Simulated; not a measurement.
The system is EuF2, space group Fm-3m.

```yaml
crystal:
  lattice:
    - [0.00000, 2.89800, 2.89800]
    - [2.89800, 0.00000, 2.89800]
    - [2.89800, 2.89800, 0.00000]
  atoms:
    - { symbol: Eu, position: [0.00000, 0.00000, 0.00000] }
    - { symbol: F, position: [0.25000, 0.25000, 0.25000] }
    - { symbol: F, position: [0.75000, 0.75000, 0.75000] }
```

Level of theory: PBEsol with U = 6 eV on Eu f; plane-wave spin-polarised DFT, collinear, default PAW files, self-consistent single point. Run with cutoff 420 eV, 10×10×10 k-mesh, Fermi-Dirac occupations, smearing width 0.1 eV, search for lower states off, initial order ferro +, supercell matrix ([1, 0, 0], [0, 1, 0], [0, 0, 1]), start orbitals atoms, PAW set soft 2, starting moments 7 0 0 μB. The run is spin-polarised. Functional: PBEsol with U = 6 eV on Eu f. The cell is a database entry; whether it is the phase that this substance takes at low temperature was not checked, so the results belong to this structure alone. The program's own search for lower states was off in the run that this rests on. The 4f shell is half filled, so it carries no orbital moment to first order.

The database entry behind the starting cell is an old determination (1938), so it need not match the best structure at ambient conditions.

Predict the site moment.

By Hund's rule a half-filled 4f shell holds seven parallel spins, so Eu carries about 7 μB. The site moments add up to 6.76 μB, near the cell's 7.00 μB; the rest lies between the atoms. Symmetry leaves 2 kinds of site among the 3 atoms, and equivalent atoms carry values of equal size. Of the site moment by atom, the largest in size is 6.77 μB, on Eu1.

Site moment by atom:

| atom | site moment (μB) |
| --- | --- |
| Eu1 | 6.77 |
| F2 | -0.01 |
| F3 | -0.01 |

Cost of the run (SCF, PBEsol+U, spin-polarised, EuF2, 3 atoms, k-mesh 10×10×10, cutoff 420 eV): 2.9 s of wall time on 4 threads of Arm Neoverse V1, shared host.

[Logs and program files are shortened in this print: banners, set-up blocks, solver, clock and traceback lines can be left out without a mark of their own.]

[Logs are printed without paths, hosts, clocks, repeated set-up lines and the standing remarks that a program may print on its own settings, such as how far it seeks lower states.]

[Hosts, paths, dates, database ids (printed as entryN), source tags and the programs' standing remarks are cut or masked in the printed files.]

[Where a cell is said to come from a database of computed structures, the database is the Materials Project.]
